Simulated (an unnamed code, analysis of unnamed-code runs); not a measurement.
**Exciting V_B in BN (P6_3/mmc)**

The cell holds 95 atoms: 47 B and 48 N. Cell: a = 8.674 Å, b = 8.674 Å, c = 13.322 Å, α = 90.0°, β = 90.0°, γ = 120.0°. It derives from BN (space group P6_3/mmc). Nearest the centre at fractional (0.500, 0.667, 0.375): N81 at 1.52 Å, N82 at 1.52 Å, N36 at 1.52 Å, B53 at 2.49 Å, B30 at 2.49 Å, B77 at 2.49 Å, B29 at 2.49 Å, B76 at 2.50 Å. The cell carries charge −1.

| Quantity | Value |
| --- | --- |
| method | plane-wave PAW DFT, LDA; Delta-SCF with one electron moved between two levels, relaxation of all atoms (and 4 further levels or steps) |
| program | unnamed code and analysis of the unnamed code runs 0.2.0 |
| settings of one run | cutoff 420 eV, 1×1×1 k-mesh, smearing width 0.01 eV, transition between two localised levels, KS gap 1.2949 eV, participation (8.84824, 3.82442), cell from the host's, relaxed in a run of its own |
| cost | 13 runs, 89 s in all on 4 threads of AMD EPYC 9R45, shared host (the runs of this entry) |
| notes | The cell carries charge −1 in a uniform background. The run is spin-polarised, with a total moment of 2.00 μB a cell (absolute 2.11). One k-point samples the zone, so gaps and level spacings can miss the band edges. The program’s warnings: band table not solved further and moment headroom below auto. Against the measured 1.604 eV (arxiv:2202.10980), the computed zero-phonon line (LDA) is 1.354 eV: 0.250 eV too low (16 %). Limits: sampling at the zone centre alone can move energies of charged and open-shell states by tenths of an eV or more in cells of this size; the images are only 8.7 Å apart; LDA makes the gap too small and tends to spread out bound carriers. |
| zero-phonon energy (LDA) | 1.35 eV |
| vertical absorption | 1.40 eV |
| vertical emission | 1.31 eV |
| Stokes shift | 0.09 eV |
| ΔQ | 0.94 amu½ Å |
| Huang–Rhys factor on the line (ground state) | 2.2 |
| phonon energy of the effective mode | 20 meV |
| radiative lifetime | 10768 ns |
| zero-phonon line (LDA), computed and measured | 1.354 and 1.604 eV |

V_B at charge −1 has its zero-phonon energy at 1.35 eV under LDA, with vertical energies of 1.40 eV up and 1.31 eV down. From the lower to the upper state's minimum the largest moves are 0.04 to 0.05 Å, by 4 N and 8 B atoms at least, 3.3 to 4.3 Å from the defect's centre.

[Hosts, paths, dates, database ids (printed as entryN), source tags and the programs' standing remarks are cut or masked in the printed files.]
